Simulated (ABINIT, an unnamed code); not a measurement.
# Sn (I4_1/amd): phonons and their coupling to the electrons, part 2 of 6

Wanted: the coupling constant λ of Sn (I4_1/amd) at ambient pressure.

ABINIT 10.8.3; DFT PBE, scalar-relativistic, plane waves, PseudoDojo norm-conserving pseudopotentials.

So far. Step 3 (Relaxing the cell and atoms): The volume changes by +3.1 % in this run and stands +3.1 % from the first cell. Step 4 (Ground state): The cell stands at -1.3 GPa: the relaxation ran with a smoothed and higher cutoff, and the difference is a stress of the finite basis. The relaxed cell has a = 5.977, c = 3.190 Å (conventional setting).

## Step 5: Linear response at Γ

At q = 0 one unit cell holds all displacements. The response is solved for single atoms along the cell's directions, and symmetry skips those that follow from others. The crystal is treated as a metal, which screens a static field, so no field response is asked.

Contents of dfpt_gamma.abi:

```

# common to the responses
getwfk_filepath "gso_WFK"
kptopt 2
nqpt 1
qpt 0.0 0.0 0.0
asr 0
chneut 0

# displacements
rfphon 1
rfatpol 1 2
rfdir 1 1 1
tolvrs 1.0d-10
prtwf 0
prtpot 1

# basis, mesh and filling
ecut 32.0
ngkpt 10 10 10
nshiftk 1
shiftk 0.0 0.0 0.0
istwfk *1
occopt 7
tsmear 0.01
nband 21
nstep 100
diemac 1000000.0
prtebands 0
prtgsr 0

# cell and atoms
acell 3*1.0 Angstrom
rprim 
    -2.988549811 2.988549811 1.595180133
    2.988549811 -2.988549811 1.595180133
    2.988549811 2.988549811 -1.595180133
ntypat 1
znucl 50
natom 2
typat 1 1
xred 
    0.75 0.25 0.5
    0.0 0.0 0.0
pp_dirpath "./pseudo"
pseudos "Sn.upf"
```

Launch:

```console
> OMP_NUM_THREADS=1 mpirun -n 16 abinit dfpt_gamma.abi > dfpt_gamma.log
```

Numbers of over 12 decimals in the logs are rounded to 6 here.

dfpt_gamma.abo, the main output file:

```text
[banners, grids, parts of the stress and lines that vanish by symmetry left out]
- input  file    -> dfpt_gamma.abi
- output file    -> dfpt_gamma.abo
- root for input  files -> dfpt_gammai
- root for output files -> dfpt_gammao

 Symmetries : space group I4_1/a m d (#141); Bravais tI (body-center tetrag.)
================================================================================
 Values of the parameters that define the memory need of the present run (RF).
     intxc =       0      iscf =       7    lmnmax =       6     lnmax =       6
     mgfft =      45  mpssoang =       3    mqgrid =    3001     natom =       2
  nloc_mem =       1    nspden =       1   nspinor =       1    nsppol =       1
      nsym =      16    n1xccc =    2501    ntypat =       1    occopt =       7
   xclevel =       2
-    mband =          21        mffmem =           1         mkmem =          32
-   mkqmem =          32        mk1mem =          32           mpw =        3352
      nfft =       91125          nkpt =         504
- my_mband =          21
================================================================================
================================================================================

--------------------------------------------------------------------------------
------------- Echo of variables that govern the present computation ------------
--------------------------------------------------------------------------------
-
- outvars: echo of selected default values
-   iomode0 =  0 , fftalg0 =312 , wfoptalg0 =  0
-
- outvars: echo of global parameters not present in the input file
-  max_nthreads =    1
-
 -outvars: echo values of preprocessed input variables
 [... echo left out ...]
================================================================================

 chkinp: Checking input parameters for consistency.

================================================================================
== DATASET  1 ==================================================================
-   mpi_nproc: 16, omp_nthreads: 1 (-1 if OMP is not activated)

--- !DatasetInfo
iteration_state: {dtset: 1, }
dimensions: {natom: 2, nkpt: 504, mband: 21, nsppol: 1, nspinor: 1, nspden: 1, mpw: 3352, }
cutoff_energies: {ecut:  32.0, pawecutdg:  -1.0, }
electrons: {nelect:   2.80000000E+01, charge:   0.00000000E+00, occopt:   7.00000000E+00, tsmear:   1.00000000E-02, }
meta: {optdriver: 1, rfphon: 1, }
...

 mkfilename: getwfk from: gso_WFK

 Real(R)+Recip(G) space primitive vectors, cartesian coordinates (Bohr,Bohr^-1):
 R(1)= -5.6475407  5.6475407  3.0144536  G(1)=  0.0000000  0.0885341  0.1658675
 R(2)=  5.6475407 -5.6475407  3.0144536  G(2)=  0.0885341  0.0000000  0.1658675
 R(3)=  5.6475407  5.6475407 -3.0144536  G(3)=  0.0885341  0.0885341  0.0000000
 Unit cell volume ucvol=  3.8458056E+02 bohr^3
 Angles (23,13,12)=  9.71628357E+01  9.71628357E+01  1.38644168E+02 degrees
 setup1 : take into account q-point for computing boxcut.

 getcut: wavevector=  0.0000  0.0000  0.0000  ngfft=  45  45  45
         ecut(hartree)=     32.000   => boxcut(ratio)=   2.02530

--- Pseudopotential description ------------------------------------------------
- pspini: atom type   1  psp file is ./pseudo/Sn.upf

   1.82845397E+03                                ecore*ucvol(ha*bohr**3)
--------------------------------------------------------------------------------

 ==>  initialize data related to q vector <==

 The list of irreducible perturbations for this q vector is:
    1)    idir= 1    ipert=   1

================================================================================

 The perturbation idir=   2  ipert=   1 is
 symmetric of a previously calculated perturbation.
 So, its SCF calculation is not needed.

 The perturbation idir=   3  ipert=   1 is
 symmetric of a previously calculated perturbation.
 So, its SCF calculation is not needed.

 The perturbation idir=   1  ipert=   2 is
 symmetric of a previously calculated perturbation.
 So, its SCF calculation is not needed.

 The perturbation idir=   2  ipert=   2 is
 symmetric of a previously calculated perturbation.
 So, its SCF calculation is not needed.

 The perturbation idir=   3  ipert=   2 is
 symmetric of a previously calculated perturbation.
 So, its SCF calculation is not needed.

--------------------------------------------------------------------------------
 Perturbation wavevector (in red.coord.)   0.000000  0.000000  0.000000
 Perturbation : displacement of atom   1   along direction   1
 The set of symmetries contains only one element for this perturbation.

--------------------------------------------------------------------------------

--------------------------------------------------------------------------------

 dfpt_looppert : total number of electrons, from k and k+q
  fully or partially occupied states are    2.800000E+01 and    2.800000E+01.
 Initialisation of the first-order wave-functions :
  ireadwf=   0

--- !BeginCycle
iteration_state: {dtset: 1, }
solver: {iscf: 7, nstep: 100, nline: 4, wfoptalg: 0, }
tolerances: {tolvrs: 1.00E-10, }
...

     iter   2DEtotal(Ha)        deltaE(Ha) residm    vres2
-ETOT  1   7.767829     -2.432E+04 2.428E+01 2.750E+02
 ETOT  2   2.074380     -5.693E+00 3.330E-01 3.960E+02
 ETOT  3   1.982122     -9.226E-02 1.177E-01 3.951E+01
 ETOT  4   1.976352     -5.770E-03 4.565E-02 2.962E+00
 ETOT  5   1.975519     -8.332E-04 2.672E-02 1.412E-02
 ETOT  6   1.975515     -3.294E-06 1.090E-02 1.307E-03
 ETOT  7   1.975515     -3.342E-07 8.869E-03 7.295E-05
 ETOT  8   1.975515     -1.854E-08 3.952E-03 1.503E-06
 ETOT  9   1.975515     -3.638E-10 3.341E-03 1.333E-08
 ETOT 10   1.975515      2.547E-10 1.497E-03 2.452E-10
 ETOT 11   1.975515     -2.110E-10 1.293E-03 4.458E-11

 At SCF step   11       vres2   =  4.46E-11 < tolvrs=  1.00E-10 =>converged.
================================================================================

 Mean square residual over all n,k,spin=   14.256E-08; max=  12.926E-04

 Thirteen components of 2nd-order total energy (hartree) are
 1,2,3: 0th-order hamiltonian combined with 1st-order wavefunctions
     kin0=   3.12699940E+04 eigvalue=   2.54661728E+03  local=  -1.49628182E+04
 4,5,6: 1st-order hamiltonian combined with 1st and 0th-order wfs
 loc psp =  -6.37557320E+03  Hartree=   2.11562870E+03     xc=  -4.13151983E+02
 note that "loc psp" includes a xc core correction that could be resolved
 7,8,9: eventually, occupation + non-local contributions
    edocc=   3.16946040E+01     enl0=   3.73940746E+03   enl1=  -4.22791704E+04
 1-9 gives the relaxation energy (to be shifted if some occ is /=2.0)
   erelax=  -2.43273718E+04
 10,11,12 Non-relaxation  contributions : frozen-wavefunctions and Ewald
 fr.local=   2.85564624E+03 fr.nonlo=   2.11359676E+04  Ewald=   2.04122685E+02
 13,14 Frozen wf xc core corrections (1) and (2)
 frxc 1  =  -8.81122451E+02  frxc 2 =   1.01473327E+03
 Resulting in :
 2DEtotal=    0.1975514989E+01 Ha. Also 2DEtotal=    0.537565013895E+02 eV
    (2DErelax=   -2.4327371820E+04 Ha. 2DEnonrelax=    2.4329347335E+04 Ha)
    (  non-var. 2DEtotal :    1.9755150243E+00 Ha)

================================================================================

 ---- first-order wavefunction calculations are completed ----

 ==> Compute Derivative Database <==

  2nd-order matrix (non-cartesian coordinates, masses not included,
   asr not included )
     j1       j2             matrix element
  dir pert dir pert     real part     imaginary part

   1    1   1    1         1.9755063723         0.0000000000
   1    1   2    1        -1.9088890127         0.0000000000
   1    1   3    1        -0.0333086798         0.0000000000
   1    1   1    2        -1.9753738391        -0.0000000000
   1    1   2    2         1.9085428067         0.0000000000
   1    1   3    2         0.0334155162         0.0000000000
   1    1   3    4         0.0000000000         0.0000000000

   2    1   1    1        -1.9088890127         0.0000000000
   2    1   2    1         1.9755063723         0.0000000000
   2    1   3    1        -0.0333086798         0.0000000000
   2    1   1    2         1.9085428067         0.0000000000
   2    1   2    2        -1.9753738391        -0.0000000000
   2    1   3    2         0.0334155162        -0.0000000000
   2    1   3    4         0.0000000000         0.0000000000

   3    1   1    1        -0.0333086798         0.0000000000
   3    1   2    1        -0.0333086798         0.0000000000
   3    1   3    1         1.9755063723         0.0000000000
   3    1   1    2         0.0334155162         0.0000000000
   3    1   2    2         0.0334155162        -0.0000000000
   3    1   3    2        -1.9753738391         0.0000000000

   1    2   1    1        -1.9753738391         0.0000000000
   1    2   2    1         1.9085428067        -0.0000000000
   1    2   3    1         0.0334155162        -0.0000000000
   1    2   1    2         1.9755063723         0.0000000000
   1    2   2    2        -1.9088890128         0.0000000000
   1    2   3    2        -0.0333086798         0.0000000000
   1    2   3    4         0.0000000000         0.0000000000

   2    2   1    1         1.9085428067        -0.0000000000
   2    2   2    1        -1.9753738391         0.0000000000
   2    2   3    1         0.0334155162         0.0000000000
   2    2   1    2        -1.9088890127         0.0000000000
   2    2   2    2         1.9755063723         0.0000000000
   2    2   3    2        -0.0333086798         0.0000000000
   2    2   3    4         0.0000000000         0.0000000000

   3    2   1    1         0.0334155162        -0.0000000000
   3    2   2    1         0.0334155162         0.0000000000
   3    2   3    1        -1.9753738391        -0.0000000000
   3    2   1    2        -0.0333086798         0.0000000000
   3    2   2    2        -0.0333086798         0.0000000000
   3    2   3    2         1.9755063723         0.0000000000

   3    4   1    1         0.0000000000         0.0000000000
   3    4   2    1         0.0000000000         0.0000000000
   3    4   1    2         0.0000000000         0.0000000000
   3    4   2    2         0.0000000000         0.0000000000

  Dynamical matrix, in cartesian coordinates,
   if specified in the inputs, asr has been imposed
     j1       j2             matrix element
  dir pert dir pert     real part    imaginary part

   1    1   1    1         0.0304470139         0.0000000000
   1    1   2    1        -0.0000000000         0.0000000000
   1    1   3    1        -0.0000000000         0.0000000000
   1    1   1    2        -0.0304432614        -0.0000000000
   1    1   2    2        -0.0000000000         0.0000000000
   1    1   3    2         0.0000000000         0.0000000000

   2    1   1    1        -0.0000000000         0.0000000000
   2    1   2    1         0.0304470139         0.0000000000
   2    1   3    1        -0.0000000000         0.0000000000
   2    1   1    2        -0.0000000000         0.0000000000
   2    1   2    2        -0.0304432614         0.0000000000
   2    1   3    2         0.0000000000        -0.0000000000

   3    1   1    1        -0.0000000000         0.0000000000
   3    1   2    1         0.0000000000         0.0000000000
   3    1   3    1         0.0036655591         0.0000000000
   3    1   1    2         0.0000000000         0.0000000000
   3    1   2    2         0.0000000000        -0.0000000000
   3    1   3    2        -0.0036773162         0.0000000000

   1    2   1    1        -0.0304432614         0.0000000000
   1    2   2    1        -0.0000000000        -0.0000000000
   1    2   3    1         0.0000000000        -0.0000000000
   1    2   1    2         0.0304470139         0.0000000000
   1    2   2    2        -0.0000000000         0.0000000000
   1    2   3    2        -0.0000000000         0.0000000000

   2    2   1    1        -0.0000000000        -0.0000000000
   2    2   2    1        -0.0304432614        -0.0000000000
   2    2   3    1         0.0000000000         0.0000000000
   2    2   1    2        -0.0000000000         0.0000000000
   2    2   2    2         0.0304470139         0.0000000000
   2    2   3    2        -0.0000000000         0.0000000000

   3    2   1    1         0.0000000000        -0.0000000000
   3    2   2    1         0.0000000000         0.0000000000
   3    2   3    1        -0.0036773162        -0.0000000000
   3    2   1    2        -0.0000000000         0.0000000000
   3    2   2    2         0.0000000000         0.0000000000
   3    2   3    2         0.0036655591         0.0000000000

  Phonon wavevector (reduced coordinates) :  0.00000  0.00000  0.00000
 Phonon energies in Hartree :
  -7.371014E-06  4.164247E-06  4.164248E-06  1.842084E-04  5.304571E-04
   5.304571E-04
 Phonon frequencies in cm-1    :
- -1.617751E+00  9.139466E-01  9.139468E-01  4.042907E+01  1.164219E+02
-  1.164219E+02

== END DATASET(S) ==============================================================
================================================================================

 -outvars: echo values of variables after computation
            acell      1.8897261259E+00  1.8897261259E+00  1.8897261259E+00 Bohr
           etotal      1.9755149886E+00
            fcart      0.0000000000E+00  0.0000000000E+00  0.0000000000E+00
           strten      0.0000000000E+00  0.0000000000E+00  0.0000000000E+00
================================================================================
```

This step gave:

| Quantity | Value |
| --- | --- |
| largest acoustic frequency at the zone centre before the sum rule | -1.62 cm⁻¹ |
| highest optical zone-centre mode (no LO-TO term) | 116.4 cm⁻¹ |
| lowest optical zone-centre mode | 40.43 cm⁻¹ |

The acoustic modes at Γ come out as far as 1.6 cm⁻¹ from zero, where they should vanish, a small numerical error.

## Step 6: Phonons on a q mesh

Linear response treats each wavevector of the 2×2×2 mesh in the unit cell; the first-order potentials are kept for the electron-phonon matrix elements.

Contents of dfpt_q.abi:

```
ndtset 3

# wavevectors
qpt1 0.5 0.0 0.0
qpt2 0.5 0.5 0.0
qpt3 0.5 0.5 0.5

# displacements
getwfk_filepath "gso_WFK"
getwfq_filepath "gso_WFK"
kptopt 3
nqpt 1
rfphon 1
rfatpol 1 2
rfdir 1 1 1
tolvrs 1.0d-10
prtwf 0
prtpot 1

# basis, mesh and filling
ecut 32.0
ngkpt 10 10 10
nshiftk 1
shiftk 0.0 0.0 0.0
istwfk *1
occopt 7
tsmear 0.01
nband 21
nstep 100
diemac 1000000.0
prtebands 0
prtgsr 0

# cell and atoms
acell 3*1.0 Angstrom
rprim 
    -2.988549811 2.988549811 1.595180133
    2.988549811 -2.988549811 1.595180133
    2.988549811 2.988549811 -1.595180133
ntypat 1
znucl 50
natom 2
typat 1 1
xred 
    0.75 0.25 0.5
    0.0 0.0 0.0
pp_dirpath "./pseudo"
pseudos "Sn.upf"
```

Launch:

```console
> OMP_NUM_THREADS=1 mpirun -n 16 abinit dfpt_q.abi > dfpt_q.log
```

dfpt_q.abo, the main output file:

```text
[banners, grids, parts of the stress and lines that vanish by symmetry left out]
- input  file    -> dfpt_q.abi
- output file    -> dfpt_q.abo
- root for input  files -> dfpt_qi
[...]
DATASET    1 : space group I4_1/a m d (#141); Bravais tI (body-center tetrag.)
[...]
nfft =       91125          nkpt =        1000
[...]
DATASET    2 : space group I4_1/a m d (#141); Bravais tI (body-center tetrag.)
[...]
nfft =       91125          nkpt =        1000
[...]
DATASET    3 : space group I4_1/a m d (#141); Bravais tI (body-center tetrag.)
[...]
nfft =       91125          nkpt =        1000
[...]
== DATASET  1 ==================================================================
[...]
cutoff_energies: {ecut:  32.0, pawecutdg:  -1.0, }
[...]
Perturbation : displacement of atom   1   along direction   1
[...]
-ETOT  1   8.324049     -2.439E+04 2.418E+01 5.793E+02
 ETOT  2   2.604584     -5.719E+00 5.161E+00 5.405E+02
 ETOT  3   2.508416     -9.617E-02 1.303E+01 4.895E+01
 ETOT  4   2.503644     -4.772E-03 2.395E+01 4.327E+00
 ETOT  5   2.502727     -9.171E-04 3.871E+00 2.680E-02
[...]
At SCF step   12       vres2   =  7.24E-12 < tolvrs=  1.00E-10 =>converged.
[...]
Perturbation : displacement of atom   1   along direction   2
[...]
-ETOT  1   8.119279     -2.432E+04 2.426E+01 4.318E+02
[...]
At SCF step   12       vres2   =  1.56E-11 < tolvrs=  1.00E-10 =>converged.
[...]
Phonon wavevector (reduced coordinates) :  0.50000  0.00000  0.00000
 Phonon energies in Hartree :
[...]
Phonon frequencies in cm-1    :
-  3.200164E+01  6.846837E+01  7.134180E+01  1.031439E+02  1.110655E+02
-  1.157609E+02
[...]
== DATASET  2 ==================================================================
[...]
cutoff_energies: {ecut:  32.0, pawecutdg:  -1.0, }
[...]
- 50.00000  14.00000  171031                  znucl, zion, pspdat
[...]
Perturbation : displacement of atom   1   along direction   1
[...]
-ETOT  1   8.246841     -2.452E+04 2.388E+01 2.911E+02
[...]
ETOT 11   2.467774      3.638E-11 3.924E+01 1.505E-10
 ETOT 12   2.467774     -1.091E-10 2.812E-05 1.667E-12
 At SCF step   12       vres2   =  1.67E-12 < tolvrs=  1.00E-10 =>converged.
[...]
Phonon wavevector (reduced coordinates) :  0.50000  0.50000  0.50000
 Phonon energies in Hartree :
[...]
Phonon frequencies in cm-1    :
-  2.033147E+01  2.033147E+01  3.841402E+01  3.841402E+01  1.280200E+02
-  1.280200E+02
[...]
strten2     0.0000000000E+00  0.0000000000E+00  0.0000000000E+00
           strten3     0.0000000000E+00  0.0000000000E+00  0.0000000000E+00
================================================================================
```

This step gave:

| Property | Result |
| --- | --- |
| lowest mode on the q mesh (acoustic ones at the zone centre apart) | 20.33 cm⁻¹ |

Frequencies (cm⁻¹) before the sum rule at the irreducible wavevectors but Γ, which is solved apart; negative means imaginary. Frequencies by wavevector:

| q (fractions) | star | mode 1 | mode 2 | mode 3 | mode 4 | mode 5 | mode 6 |
| --- | --- | --- | --- | --- | --- | --- | --- |
| 0.5 0 0 | 4 | 32 | 68.47 | 71.34 | 103.1 | 111.1 | 115.8 |
| 0.5 0.5 0 | 2 | 27.85 | 27.85 | 94.74 | 94.74 | 98.89 | 98.89 |
| 0.5 0.5 0.5 | 1 | 20.33 | 20.33 | 38.41 | 38.41 | 128 | 128 |

(Continued in part 3 of 6.)

[Host names and launcher messages were left out of these logs when they were recorded.]

[Logs are printed without paths, hosts, clocks, repeated set-up lines and the standing remarks that a program may print on its own settings, such as how far it seeks lower states.]

[Hosts, paths, dates, database ids (printed as entryN), source tags and the programs' standing remarks are cut or masked in the printed files.]
